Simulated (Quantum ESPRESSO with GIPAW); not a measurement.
## BaZnBO3F: from the crystal structure to its NMR spectrum

Wanted: NMR shieldings for each site of BaZnBO3F.

Program: Quantum ESPRESSO with GIPAW 8.0dev (patched build). Level of theory: DFT, PBEsol, plane-wave PAW (pslibrary 1.0.0 recipes), scalar-relativistic, GIPAW; a patched development version of the program. Results are calculated unless marked as measured.

**1. The structure**

Symmetry: P-6, No. 174, hexagonal system. The conventional cell has a = 5.066 Å, b = 5.066 Å, c = 4.280 Å, α = 90.00°, β = 90.00°, γ = 120.00°. Ba has 6 O at 2.78 Å and 3 F at 2.92 Å nearest. Nearest to Zn lie 3 O at 1.95 Å and 2 F at 2.14 Å. Nearest to F lie 2 Zn at 2.14 Å and 3 Ba at 2.92 Å. O has 1 B at 1.38 Å and 1 Zn at 1.95 Å and 2 Ba at 2.78 Å nearest. B has 3 O at 1.38 Å nearest. Farther neighbours and most contacts between anions are not listed.

The cell is an entry of the Crystallography Open Database; it need not be the form that is stable at ambient conditions.

This structure had its atoms relaxed beforehand (DFT, PBEsol, plane-wave PAW (pslibrary 1.0.0 recipes), Quantum ESPRESSO with GIPAW), starting from the database entry, since shieldings follow bond lengths closely.

**2. Ground state**

First the ground state. The response equations take the occupied wavefunctions as exact, so conv_thr is set much tighter than for an energy. No empty states are asked for: the response is solved without them. The mesh has a spacing of 0.37 Å⁻¹ at most. The PAW files were made with ld1.x from the pslibrary 1.0.0 recipes, with GIPAW reconstruction switched on (the recipe of F slightly mended, as the packaged one fails to give a sound file).

File scf.in:

```
&control
  calculation = 'scf'
  prefix = 'x'
  outdir = './tmp/'
  pseudo_dir = './'
/
&system
  ibrav = 0
  nat = 7
  ntyp = 5
  ecutwfc = 55
  ecutrho = 330
  nbnd = 25
/
&electrons
  conv_thr = 1.0d-10
  mixing_beta = 0.7
  electron_maxstep = 100
/
ATOMIC_SPECIES
  Ba 137.327 Ba.pbesol-spn-kjpaw_psl.1.0.0-gipaw.UPF
  Zn 65.380 Zn.pbesol-dn-kjpaw_psl.1.0.0-gipaw.UPF
  F 18.998 F.pbesol-n-kjpaw_psl.1.0.0-gipaw.UPF
  O 15.999 O.pbesol-n-kjpaw_psl.1.0.0-gipaw.UPF
  B 10.810 B.pbesol-n-kjpaw_psl.1.0.0-gipaw.UPF
CELL_PARAMETERS angstrom
  5.06579000 0.00000000 0.00000000
  -2.53289500 4.38710283 0.00000000
  0.00000000 0.00000000 4.27999000
ATOMIC_POSITIONS crystal
  Ba -0.00000000 -0.00000000 -0.00000000
  Zn 0.33333333 0.66666667 0.50000000
  F 0.33333333 0.66666667 0.00000000
  O 0.69170223 0.07333473 0.50000000
  O 0.92666527 0.61836750 0.50000000
  O 0.38163250 0.30829777 0.50000000
  B 0.66666667 0.33333333 0.50000000
K_POINTS automatic
  4 4 4 0 0 0
```

Launch:

```bash
$ mpirun -np 4 pw.x -nk 4 -in scf.in > scf.out
```

Output:

```text
[...]
as large as its charge; the limit is 4.5
     Functions over the limit replaced by smooth ones with the moment of the charge, as mend_augmentation asks: 4
     This moves results (see INPUT_PW). Waves and levels in the save fit builds from 8.0dev_s219 on
     using ibrav=0 with symmetry is DISCOURAGED, use correct ibrav instead

     bravais-lattice index     =            0
     lattice parameter (alat)  =       9.5730  a.u.
     unit-cell volume          =     641.8955 (a.u.)^3
     number of atoms/cell      =            7
     number of atomic types    =            5
     number of electrons       =        50.00
     number of Kohn-Sham states=           25
     kinetic-energy cutoff     =      55.0000  Ry
     charge density cutoff     =     330.0000  Ry
     scf convergence threshold =      1.0E-10
     mixing beta               =       0.7000
     number of iterations used =            8  plain     mixing
     Exchange-correlation= SLA-PW-PSX-PSC
                           (   1   4  10   8   0   0   0)
[...]
Ba               10.00   137.32700     Ba( 1.00)
     Zn               12.00    65.38000     Zn( 1.00)
     F                 7.00    18.99800     F ( 1.00)
     O                 6.00    15.99900     O ( 1.00)
     B                 3.00    10.81000     B ( 1.00)

      6 Sym. Ops. (no inversion) found
[...]
number of k points=    12
[...]
Dense  grid:    64955 G-vectors     FFT dimensions: (  60,  60,  48)

     Smooth grid:    35403 G-vectors     FFT dimensions: (  45,  45,  40)

     Check: negative core charge=   -0.000003

     Initial potential from superposition of free atoms

     starting charge      49.9806, renormalised to      50.0000
     Starting wfcs are   34 randomized atomic wfcs

     Self-consistent Calculation

     iteration #  1     ecut=    55.00 Ry     beta= 0.70
     Davidson diagonalization with overlap
     ethr =  1.00E-02,  avg # of iterations =  2.0

     total energy              =    -864.01913845 Ry
     estimated scf accuracy    <       1.39085361 Ry

     iteration #  2     ecut=    55.00 Ry     beta= 0.70
     Davidson diagonalization with overlap
     ethr =  2.78E-03,  avg # of iterations =  6.0

     total energy              =    -864.60520271 Ry
     estimated scf accuracy    <       1.50877548 Ry

     iteration #  3     ecut=    55.00 Ry     beta= 0.70
     Davidson diagonalization with overlap
     ethr =  2.78E-03,  avg # of iterations =  2.0

     total energy              =    -864.61590091 Ry
     estimated scf accuracy    <       0.29981282 Ry

[...]
negative rho (up, down):  2.177E-05 0.000E+00

[...]
negative rho (up, down):  1.993E-05 0.000E+00

[...]
negative rho (up, down):  2.786E-05 0.000E+00

[...]
total energy              =    -864.85536655 Ry
[...]
iteration # 33     ecut=    55.00 Ry     beta= 0.70
     Davidson diagonalization with overlap
     ethr =  6.13E-12,  avg # of iterations =  1.1

     negative rho (up, down):  7.028E-06 0.000E+00

     total energy              =    -864.85536655 Ry
     estimated scf accuracy    <          1.4E-09 Ry

     iteration # 34     ecut=    55.00 Ry     beta= 0.70
     Davidson diagonalization with overlap
     ethr =  2.87E-12,  avg # of iterations =  4.4

     negative rho (up, down):  7.028E-06 0.000E+00

     End of self-consistent calculation
     [one-electron energies left out]

!    total energy              =    -864.85536655 Ry
     total all-electron energy =    -20553.663017 Ry
     estimated scf accuracy    <          4.1E-12 Ry

     The total energy is the sum of the following terms:
     one-electron contribution =    -159.19592606 Ry
     hartree contribution      =     120.66284962 Ry
     xc contribution           =    -101.70108867 Ry
     ewald contribution        =    -219.73784905 Ry
     one-center paw contrib.   =    -504.88335240 Ry

     convergence has been achieved in  34 iterations
[...]
JOB DONE.
```

The job ended after 58 s (4 MPI ranks of Arm Neoverse V1, shared host; peak memory 0.72 GiB).

It converged in 34 cycles to an estimated accuracy of 4e-12 Ry, on 12 irreducible k-points.

**3. GIPAW: job nmr**

The job finds the current that a weak uniform field induces (applied as a long wave, q_gipaw) and the field that this current makes at each nucleus. On atoms with p or d valence electrons much of the paramagnetic part arises close to the nucleus, where the PAW partial waves rebuild the true states. pawproj makes the reconstruction use the PAW data sets' own projectors.

File nmr.in:

```
&inputgipaw
  job = 'nmr'
  prefix = 'x'
  tmp_dir = './tmp/'
  restart_mode = 'from_scratch'
  verbosity = 'low'
  q_gipaw = 0.01
  spline_ps = .true.
  conv_threshold = 1.0d-11
  use_nmr_macroscopic_shape = .false.
  pawproj(1) = .true.
  pawproj(2) = .true.
  pawproj(3) = .true.
  pawproj(4) = .true.
  pawproj(5) = .true.
/
```

Launch:

```bash
$ mpirun -np 4 gipaw.x -in nmr.in > nmr.out
```

Output:

```text
[banner, memory and clock lines left out]
[a note of our patched build left out]

     Parallelizing q-star over 1 images

     IMPORTANT: XC functional enforced from input :
     Exchange-correlation= PBESOL
                           (   1   4  10   8   0   0   0)
     Any further DFT definition will be discarded
     Please, verify this is what you really want

     In Ba.pbesol-spn-kjpaw_psl.1.0.0-gipaw.UPF the largest augmentation function (projectors 4 and 5, L = 2) is 20.3 times
     as large as its charge; the limit is 4.5
     Functions over the limit replaced by smooth ones with the moment of the charge, as in the saved run: 4

     Check: negative core charge=   -0.000003

     negative rho (up, down):  7.028E-06 0.000E+00
[...]
projs nearly linearly dependent: l=0  n1,n2= 1, 2  s=  0.99040722
[...]
WARNING: some symmetry operations do not permute x, y and z, so the susceptibility and the shape term are
     wrong: all shieldings move alike (in wurtzite BN nosym gave 13 and 6 ppm more at 3 and 6 points an axis).
     Run pw.x with nosym, and raise the mesh until the susceptibility stays

     alpha_pv=     50.1241 eV

     spline_ps is .false., expect some extrapolation errors

     q-space interpolation up to    66.00 Rydberg

     GIPAW job: nmr
     NMR macroscopic correction: no
[...]
Computing the magnetic susceptibility     isolve=0    ethr=  0.1000E-10
     Starting from scratch
     k-point #    1 of    12      pool #  1    cpu time:       1.8
[...]
End of magnetic susceptibility calculation

     f-sum rule (1st term):
           -43.7257          0.0007          0.0000
            -0.0007        -43.7257          0.0000
             0.0000          0.0000        -43.7252

     f-sum rule (2nd term):
            -0.5963         -0.0008         -0.0000
             0.0008         -0.5963         -0.0000
             0.0000          0.0000         -0.5952

     f-sum rule (should be   -44.3166):
           -44.3219         -0.0000         -0.0000
             0.0000        -44.3219         -0.0000
             0.0000          0.0000        -44.3204

[... susceptibilities left out ...]
     Contributions to the NMR chemical shifts: -------------------------------

     Macroscopic shape contribution in ppm:                    0.00
             0.0000          0.0000          0.0000
             0.0000          0.0000          0.0000
             0.0000          0.0000          0.0000

     Core contribution in ppm:

     Atom  1  Ba  pos: (  0.000000 -0.000000 -0.000000)  core sigma:        6128.20
     Atom  2  Zn  pos: ( -0.000000  0.577350  0.422441)  core sigma:        2274.59
     Atom  3  F   pos: ( -0.000000  0.577350  0.000000)  core sigma:         305.83
     Atom  4  O   pos: (  0.655035  0.063510  0.422441)  core sigma:         270.50
     Atom  5  O   pos: (  0.617482  0.535522  0.422441)  core sigma:         270.50
     Atom  6  O   pos: (  0.227484  0.266994  0.422441)  core sigma:         270.50
     Atom  7  B   pos: (  0.500000  0.288675  0.422441)  core sigma:         164.77

     Bare contribution in ppm:

     Atom  1  Ba  pos: (  0.000000 -0.000000 -0.000000)  bare sigma:         101.11
[...]
Atom  2  Zn  pos: ( -0.000000  0.577350  0.422441)  bare sigma:          35.93
[...]
Atom  3  F   pos: ( -0.000000  0.577350  0.000000)  bare sigma:          72.91
[...]
Atom  4  O   pos: (  0.655035  0.063510  0.422441)  bare sigma:          27.65
[...]
Atom  5  O   pos: (  0.617482  0.535522  0.422441)  bare sigma:          27.65
[...]
Atom  6  O   pos: (  0.227484  0.266994  0.422441)  bare sigma:          27.65
[...]
Atom  7  B   pos: (  0.500000  0.288675  0.422441)  bare sigma:         -60.11
[...]
Diamagnetic contribution in ppm:

     Atom  1  Ba  pos: (  0.000000 -0.000000 -0.000000)  dia sigma:         -38.37
[...]
Atom  2  Zn  pos: ( -0.000000  0.577350  0.422441)  dia sigma:         214.44
[...]
Atom  3  F   pos: ( -0.000000  0.577350  0.000000)  dia sigma:          42.80
[...]
Atom  4  O   pos: (  0.655035  0.063510  0.422441)  dia sigma:          17.84
[...]
Atom  5  O   pos: (  0.617482  0.535522  0.422441)  dia sigma:          17.84
[...]
Atom  6  O   pos: (  0.227484  0.266994  0.422441)  dia sigma:          17.84
[...]
Atom  7  B   pos: (  0.500000  0.288675  0.422441)  dia sigma:           3.26
[...]
Paramagnetic contribution in ppm:

     Atom  1  Ba  pos: (  0.000000 -0.000000 -0.000000)  para sigma:       -3484.65
[...]
Atom  2  Zn  pos: ( -0.000000  0.577350  0.422441)  para sigma:         813.03
[...]
Atom  3  F   pos: ( -0.000000  0.577350  0.000000)  para sigma:         115.72
[...]
Atom  4  O   pos: (  0.655035  0.063510  0.422441)  para sigma:           7.00
[...]
Atom  5  O   pos: (  0.617482  0.535522  0.422441)  para sigma:           7.00
[...]
Atom  6  O   pos: (  0.227484  0.266994  0.422441)  para sigma:           7.00
[...]
Atom  7  B   pos: (  0.500000  0.288675  0.422441)  para sigma:         -38.97
[...]
Paramagnetic US occ-occ contribution in ppm:

     Atom  1  Ba  pos: (  0.000000 -0.000000 -0.000000)  para_oo sigma:          -6.59
[...]
Atom  2  Zn  pos: ( -0.000000  0.577350  0.422441)  para_oo sigma:          -5.25
[...]
Atom  3  F   pos: ( -0.000000  0.577350  0.000000)  para_oo sigma:           0.86
[...]
Atom  4  O   pos: (  0.655035  0.063510  0.422441)  para_oo sigma:          -0.89
[...]
Atom  5  O   pos: (  0.617482  0.535522  0.422441)  para_oo sigma:          -0.89
[...]
Atom  6  O   pos: (  0.227484  0.266994  0.422441)  para_oo sigma:          -0.89
[...]
Atom  7  B   pos: (  0.500000  0.288675  0.422441)  para_oo sigma:          -0.24
[...]
Paramagnetic US L_R Q_R contribution in ppm:

     Atom  1  Ba  pos: (  0.000000 -0.000000 -0.000000)  para_lq sigma:        2425.93
[...]
Atom  2  Zn  pos: ( -0.000000  0.577350  0.422441)  para_lq sigma:       -1803.26
[...]
Atom  3  F   pos: ( -0.000000  0.577350  0.000000)  para_lq sigma:        -330.00
[...]
Atom  4  O   pos: (  0.655035  0.063510  0.422441)  para_lq sigma:        -209.15
[...]
Atom  5  O   pos: (  0.617482  0.535522  0.422441)  para_lq sigma:        -209.15
[...]
Atom  6  O   pos: (  0.227484  0.266994  0.422441)  para_lq sigma:        -209.15
[...]
Atom  7  B   pos: (  0.500000  0.288675  0.422441)  para_lq sigma:          -4.48
[...]
Total NMR chemical shifts in ppm: ---------------------------------------
     (adopting the Simpson convention for anisotropy and asymmetry)-----------

     Atom  1  Ba  pos: (  0.000000 -0.000000 -0.000000)  Total sigma:        5125.63
          5062.7575         27.7593         -0.0000
           -27.7593       5062.7575          0.0000
             0.0000          0.0000       5251.3637

     Ba      1    anisotropy:    188.61    eta:    0.0000
[...]
Atom  2  Zn  pos: ( -0.000000  0.577350  0.422441)  Total sigma:        1529.48
          1651.8437        -14.5755         -0.0000
            14.5755       1651.8437          0.0000
            -0.0000          0.0000       1284.7509

     Zn      2    anisotropy:   -367.09    eta:    0.0000
[...]
Atom  3  F   pos: ( -0.000000  0.577350  0.000000)  Total sigma:         208.11
           213.4074         -8.5549          0.0000
             8.5549        213.4074         -0.0000
            -0.0000          0.0000        197.5181

     F       3    anisotropy:    -15.89    eta:    0.0000
[...]
Atom  4  O   pos: (  0.655035  0.063510  0.422441)  Total sigma:         112.95
            79.5816        -50.1399         -0.0000
           -33.4172         52.7412          0.0000
            -0.0000         -0.0000        206.5397

     O       4    anisotropy:    140.38    eta:    0.9378
[...]
Atom  5  O   pos: (  0.617482  0.535522  0.422441)  Total sigma:         112.95
[... its tensor is left out ...]
     Atom  6  O   pos: (  0.227484  0.266994  0.422441)  Total sigma:         112.95
[... its tensor is left out ...]
     Atom  7  B   pos: (  0.500000  0.288675  0.422441)  Total sigma:          64.23
            64.7263          3.1021         -0.0000
            -3.1021         64.7263          0.0000
            -0.0000          0.0000         63.2379

     B       7    anisotropy:     -1.49    eta:    0.0000
[...]
```

It took 4.2 min on 4 MPI ranks; peak memory 0.48 GiB; 17 min of CPU time.

The f-sum rule is met to 0.0053 of 44.3 (0.01 %). Converged shieldings require that this miss be small, but a small miss does not prove them. gipaw.x warns that with these symmetry operations the susceptibility and the shape term are unreliable; the other terms are not touched. This build smooths some augmentation functions of the files as it reads them, which, it says, moves results; by how much was not measured here.

From the symmetric part of each tensor, with principal values σ11 ≤ σ22 ≤ σ33: σ_iso is their mean, the span is σ33 − σ11 and the skew 3(σ_iso − σ22)/span. (gipaw.x prints an anisotropy in another convention.)

```
site  atom no.  atoms in cell  σ_iso (ppm)  span (ppm)   skew
  Ba         1              1         5126         189   1.00
  Zn         2              1         1529         367  -1.00
   F         3              1        208.1        15.9  -1.00
   O         4              3        113.0       184.3   0.05
   B         7              1         64.2         1.5  -1.00
```

The macroscopic shape term is switched off. For a spherical sample the valence susceptibility of this run would add about 10 ppm to every site, a rough estimate, since the susceptibility converges slowly and lacks part of the PAW terms, above all in hexagonal and trigonal cells. Differences within the crystal don't depend on it, but shieldings of different compounds can't be compared to better than a few ppm without it.

An axis of order three or more runs through Ba, Zn, F and B, so two principal values coincide and the skew is ±1. In this run the largest span is that of Zn (site symmetry -6), with principal values 1285, 1652 and 1652 ppm.

11B, 17O, 67Zn and 137Ba also have a quadrupolar coupling here. It is not given: on PAW files the efg job of this gipaw.x leaves out the augmentation charge of neighbouring atoms and can miss by tens of per cent.

(Continued in part 2 of 2.)

[Banner, clock, file and message-heading lines were taken out of the pw.x and gipaw.x logs.]

[Logs are printed without paths, hosts, clocks, repeated set-up lines and the standing remarks that a program may print on its own settings, such as how far it seeks lower states.]

[Hosts, paths, dates, database ids (printed as entryN), source tags and the programs' standing remarks are cut or masked in the printed files.]

[Where no reference line passes its bar on scatter, no shift is given, so a measured shift of this compound may stand uncompared.]
